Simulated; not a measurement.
Computed results, one entry a study.

## KBr (Fm-3m): from the cell to its phonons

The structure is cubic, space group Fm-3m (No. 225). Conventional cell: a = 6.370 Å, b = 6.370 Å, c = 6.370 Å, α = 90.00°, β = 90.00°, γ = 90.00°. Nearest to K lie 6 Br at 3.19 Å. Nearest to Br lie 6 K at 3.19 Å. Farther neighbours and most contacts between anions are not listed.

- method: DFT LDA, scalar-relativistic, plane waves, norm-conserving pseudopotentials
- program: unnamed code
- settings of one run: cutoff 979.61 eV, 8×8×8 k-mesh, 4×4×4 q-mesh, fixed occupations, PAW set nc
- cost: 5 runs, 3.4 min in all on 4 threads of Arm Neoverse V2, shared host (the runs of this entry)
- notes: With the macroscopic field of the longitudinal modes the top of the zone-centre spectrum lies at 172 cm⁻¹, against 130 cm⁻¹ without it. These are harmonic frequencies at zero temperature: anharmonic shifts, linewidths and thermal expansion are left out.
- space group after relaxation (within 0.01 Å): Fm-3m
- volume per atom: 32.3 Å³
- gap on the k-mesh: 4.32 eV
- highest optical mode at the zone centre (no LO-TO term): 130 cm⁻¹
- top of the zone-centre spectrum with the field: 172 cm⁻¹
- lowest optical zone-centre mode: 130 cm⁻¹
- mean high-frequency dielectric constant: 2.76
- mean static dielectric constant: 4.85
- largest Born charge (third of the trace): 1.10 e
- lowest mode on the q mesh (acoustic modes at Γ apart): 29.1 cm⁻¹
- highest frequency on the path or at a solved wavevector: 172 cm⁻¹
- zero-point energy per atom: 18.4 meV
- heat capacity at 300 K: 24.4 J/(mol atoms K)
- vibrational entropy at 300 K: 46.0 J/(mol atoms K)
- Debye temperature (second moment): 196 K
- imaginary modes on the 4×4×4 q mesh: none

The structure is a minimum as far as tested: no mode is imaginary at the 8 irreducible wavevectors of the 4×4×4 mesh, and the softest away from the acoustic zeros lies at 29 cm⁻¹. Without the field, the optical modes at Γ form one degenerate level at 130 cm⁻¹.

[Hosts, paths, dates, database ids (printed as entryN), source tags and the programs' standing remarks are cut or masked in the printed files.]
